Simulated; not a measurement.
# Lu_Sr-I_O in SrO (Fm-3m), charge +2, part 2 of 2

Aim: the structure, spin and electronic states of Lu_Sr-I_O in SrO (Fm-3m) with charge +2. The model is a cell of 54 host atoms with 1 Sr and 1 O taken out and 1 Lu and 1 I put in.

Plane-wave PAW DFT, r2SCAN; relaxation and single points of a defect supercell at fixed charge in a uniform background.

So far: The starting structure; Geometry, r2SCAN.

## Step 3: Single point on the relaxed structure

Level of this step: plane-wave PAW DFT, r2SCAN; single point of a charged defect supercell on the structure relaxed with r2SCAN; PAW set soft_1.

The relaxed structure is kept and the sampling changed to a 2×2×2 shifted mesh. This run also reports how far each state near the gap is spread.

The sampling is now a 2×2×2 shifted mesh.

The input, qp2.point/input.yaml:

```yaml
crystal:
  checkpoint: "../qp2.relax.run"
  host: checkpoint
total_charge: 2
basis:
  ecutwfc: 500
  xc_grid: 2
hamiltonian:
  xc: r2scan
  pseudopotentials: { kind: paw, paw: { folder: soft_1 } }
kpoints:
  mp_grid: { grid: [2, 2, 2], shift: [0.5, 0.5, 0.5] }
scf:
  occupations: { method: fermi_dirac, width: 0.01 }
  max_iter: 60
output:
  forces: true
  eigenvalues: true
  charged_corrections:
    epsilon: 3.86
    static_epsilon: 21.43
    defect_position: [0.416667, 0.583333, 0.583333]
  eigenstates: { localisation: true }
  populations: true
checkpoint:
  read: "../qp2.relax.run"
  write: "../qp2.point.run"
  compress: false
  write_wavefunctions: false
  write_every: 100000
```

Command:

```console
$ dft run input.yaml --threads 4 --pin off --max-ram 15073MiB --backend cpu --events-out ev --progress --plain --runs-dir out
```

Numbers of over 12 decimals in the logs are rounded to 6 here.

Output:

```text
[...]
crystal.checkpoint: the structure is that of <dir>, a `relax` run, at its step 7: its result, under r2scan at a charge of 2 e; 54 atoms read, 0 with a starting moment; crystal.structure_sha256 for this input is
Lu: projections on atomic orbitals take those of the free atom [Kr 4d10] 4f14 5s2 5p6 5d1 6s2, of charge +0.00 (hamiltonian.pseudopotentials.projection_atoms); the dataset's partial waves leave at most 4.6e-5 of an orbital's norm unspanned inside its sphere
[...]
Crystal: 54 atoms, lattice volume = 927.516 Å³
Basis set: ecut = 500 eV, 23505 PW (Γ), exchange–correlation on 160×160×160 points (8 copies of the dense FFT grid, shifted against one another)
Bands: 282, of which v1, the nominal top of the filled ones, is band 228 counted from 1 (227 counted from 0)
Symmetry: 1 space group operations
[...]
k-points: 4 of 8 (time reversal used)
[...]
Stability of the state it starts from, as read at its close in the unpolarized treatment: not read negative (Ritz values of 1 − χ₀K, real part plus size of imaginary part, from 1.1 to 2.0, by its mixing steps under no symmetry)
[...]
SCF iter   1: F=—  HF=-129598.403298 eV  |F-HF|=—  |Δ(HF+E_count)|=         —  Δρ=5.81e-4  dr2=3.31e-3  dr2_τ=1.69e-4  ethr=3.24e-7  ⟨swp⟩=9.2  Hψ=10878  notcnv=0  defer=40
eigensolver tolerance schedule calibrated: the retry pair's looser diagonalisation under-reported the residual by θ = 0.55 (0.14/decade); [...]
[...]
SCF iter   2: F=—  HF=-129598.402633 eV  |F-HF|=—  |Δ(HF+E_count)|=   6.65e-4  Δρ=2.82e-4  dr2=3.65e-4  dr2_τ=1.25e-4  ethr=3.24e-7  ⟨swp⟩=4.5  Hψ=2142  notcnv=0  defer=1
[...]
SCF iter   6: F=-129598.404327 eV  HF=-129598.404327 eV  |F-HF|=9.80e-8  |Δ(HF+E_count)|=   4.64e-7  Δρ=3.50e-6  dr2=8.11e-8  dr2_τ=1.05e-8  ethr=1.14e-11  ⟨swp⟩=9.5  Hψ=7001  notcnv=0
SCF 1 converged in 6 iterations: F = -129598.404327 eV  dr2 = 8.11e-8
[...]
SCF converged after 6 iterations
Free energy (F): -129598.404327 eV
[...]
Internal energy: -129598.404327 eV  (E = F + TS)
E sigma→0 (E₀):  -129598.404327 eV
Fermi energy:    9.983210 eV
[...]
--- Forces (eV/Å), atoms counted from 1 ---
  atom   1  Sr    -0.00029919    -0.01457435    -0.01382276
  atom   2  O     -0.00125145    -0.00241745    -0.00329317
  [... 8 atoms left out ...]
  atom  11  Sr    -0.00840990    -0.00411658     0.01518688
  [... 3 atoms left out ...]
  atom  15  Sr    -0.00802210     0.01693264    -0.00404457
  [... 11 atoms left out ...]
  atom  27  Lu     0.01827753    -0.00909000    -0.00993025
  [... 1 atom left out ...]
  atom  29  Sr    -0.00655697    -0.01013657     0.00143897
  atom  30  O     -0.00834711    -0.00206355    -0.00863530
  [... 2 atoms left out ...]
  atom  33  Sr    -0.00632724     0.00141195    -0.01173749
  atom  34  O     -0.00757199    -0.00852245    -0.00266219
  [... 1 atom left out ...]
  atom  36  I     -0.00818669    -0.00064572    -0.00051829
  [... 11 atoms left out ...]
  atom  48  O      0.00485431     0.01589006     0.00083721
  [... 3 atoms left out ...]
  atom  52  O      0.00568136     0.00101140     0.01718837
  [... 2 atoms left out ...]
  max |Σ_I F_I| component: 4.02e-3 eV/Å
--- Charged-cell corrections in eV (Makov–Payne, q = +2.000 e, ε = 3.860 of the electrons, 21.430 with the ions) ---
[...]
E_corr1          = +2.209667  (monopole, q²α_M/2εL)
  F Makov-Payne    = n/a  (the rows are of the electrons' constant alone; dft place-levels tells what screens the charge)
[...]
--- Band table (eV) ---
[...]
[... further k-points left out ...]
--- Löwdin populations: 54 sites ---
  site symbol       q [e]
     0     Sr      8.3274
     1      O      7.3711
  [... 8 atoms left out ...]
    10     Sr      8.3216
  [... 3 atoms left out ...]
    14     Sr      8.3216
  [... 11 atoms left out ...]
    26     Lu     24.2923
  [... 1 atom left out ...]
    28     Sr      8.3216
    29      O      7.1857
  [... 2 atoms left out ...]
    32     Sr      8.3215
    33      O      7.1857
  [... 1 atom left out ...]
    35      I     17.3810
  [... 11 atoms left out ...]
    47      O      7.1840
  [... 3 atoms left out ...]
    51      O      7.1839
  [... 2 atoms left out ...]
  spilling = 0.016247 (of n_electrons = 456.000000)
```

Wall time 1.9 min (4 threads of Arm Neoverse V2, shared host); peak memory 6 GiB; 7.3 min of CPU time.

In the SCF lines HF is the Harris–Foulkes energy and dr2 the Hartree energy of the density residual, in eV; the loop may stop once dr2 is under the threshold and the program's other checks hold. Hψ counts applications of the Hamiltonian.

Under r2SCAN at a 2×2×2 shifted mesh the largest force component on this structure is 0.02 eV/Å.

States next to the filling edge at the first k-point, on the run's own zero (eigenstates.tsv). The participation number counts the atoms that a state is spread over, of 54; bands count from 0.

| spin | band | energy (eV) | occupation | participation | largest share on | share |
| --- | --- | --- | --- | --- | --- | --- |
| both | 222 | 7.890 | 2.00 | 23.6 | O42 | 0.07 |
| both | 223 | 7.919 | 2.00 | 13.0 | O10 | 0.15 |
| both | 224 | 7.926 | 2.00 | 16.6 | O28 | 0.11 |
| both | 225 | 7.931 | 2.00 | 16.0 | O42 | 0.11 |
| both | 226 | 8.005 | 2.00 | 14.3 | O42 | 0.12 |
| both | 227 | 8.015 | 2.00 | 18.1 | O28 | 0.08 |
| both | 228 | 12.136 | 0.00 | 47.9 | Sr29 | 0.03 |
| both | 229 | 12.170 | 0.00 | 47.0 | Sr5 | 0.03 |
| both | 230 | 12.266 | 0.00 | 44.4 | I36 | 0.05 |
| both | 231 | 12.591 | 0.00 | 45.5 | Sr33 | 0.04 |
| both | 232 | 12.604 | 0.00 | 46.9 | Sr29 | 0.03 |

Under r2SCAN at the first k-point of a 2×2×2 shifted mesh, the highest filled state is spread over 18 of 54 atoms, and the lowest empty one, 4.12 eV above it, is spread over 48 of 54 atoms.

Löwdin populations of the atoms near the centre, and their excess over far atoms of the same element, which can also hold differences between inequivalent host sites (the log counts sites from 0):

| atom | distance from the centre (Å) | electrons | excess |
| --- | --- | --- | --- |
| I36 | 1.22 | 17.381 | - |
| Lu27 | 1.61 | 24.292 | - |
| O34 | 2.68 | 7.186 | -0.184 |
| O30 | 2.68 | 7.186 | -0.184 |
| O52 | 2.68 | 7.184 | -0.186 |
| O48 | 2.68 | 7.184 | -0.186 |
| Sr15 | 3.18 | 8.322 | -0.005 |
| Sr11 | 3.18 | 8.322 | -0.005 |

From the caveats of place-levels on the r2SCAN run of this state at a 2×2×2 shifted mesh, each cut to its opening words:

- charge +2: it parts from the run at its places by a charge that spreads by about 3.9 Å along one vector (1.5 Å or more is wide), by its potential at epsilon 3.86, taken [...]
- charge +2: its alignment with the host at atomic sites is doubtful: the cell is too small to show whether the defect's potential has decayed: take a larger one
- charge +2: the far atoms show a dipole or second moment of the defect's charge, for which the correction takes or leaves out 4.099 eV: further moments aren't read, and [...]

## Step 4: What came out

| Item | Value |
| --- | --- |
| charge | +2 |
| total moment | none, the run has no spin polarisation |
| energy gained in the first finished relaxation of this state as set up | 8.79 eV, from the randomly displaced start |
| largest displacement from the ideal sites | 0.32 Å |
| atoms nearest to the centre | I 1.22, Lu 1.61, O 2.68, O 2.68, O 2.68, O 2.68 Å |
| highest filled state at the first k-point | spread over 18 of 54 atoms |
| lowest empty state at the first k-point | 4.12 eV above it, spread over 48 of 54 atoms |

What this shows: At charge +2 the cell relaxes by 8.79 eV from its start (a figure that depends in part on that start) in its first finished relaxation; after the last one (r2SCAN) atoms stand up to 0.32 Å from the ideal sites; at the first k-point the highest filled state is spread over 18 of 54 atoms and the lowest empty one lies 4.12 eV above it. place-levels (r2SCAN) holds charge +2 at 0 μB, and puts (+2/+1) at 3.66 eV above the valence top, with a gap of 3.80 eV. The energy fell by 8.791 eV from the randomly displaced start; against the sites as typed, Sr15 ends farthest off, by 0.32 Å, once the mean shift is taken out. Against a neutral run at the same places, place-levels reads the difference in charge as wide (3.94 Å where it is widest against the cell, wide from 1.55 Å); the carrier so read can be that of either run. What this leaves open: r2SCAN makes the gap too small and tends to spread out bound carriers; spin–orbit coupling, which can matter with heavy atoms, is left out.

[Logs are printed without paths, hosts, clocks, repeated set-up lines and the standing remarks that a program may print on its own settings, such as how far it seeks lower states.]

[Hosts, paths, dates, database ids (printed as entryN), source tags and the programs' standing remarks are cut or masked in the printed files.]

[A defect's name tells the site on which it was built; relaxed atoms can leave that site.]

[For some hosts the program warned that the k-mesh of the response run may be too coarse for force constants and the static dielectric constant; such warnings are not shown here.]
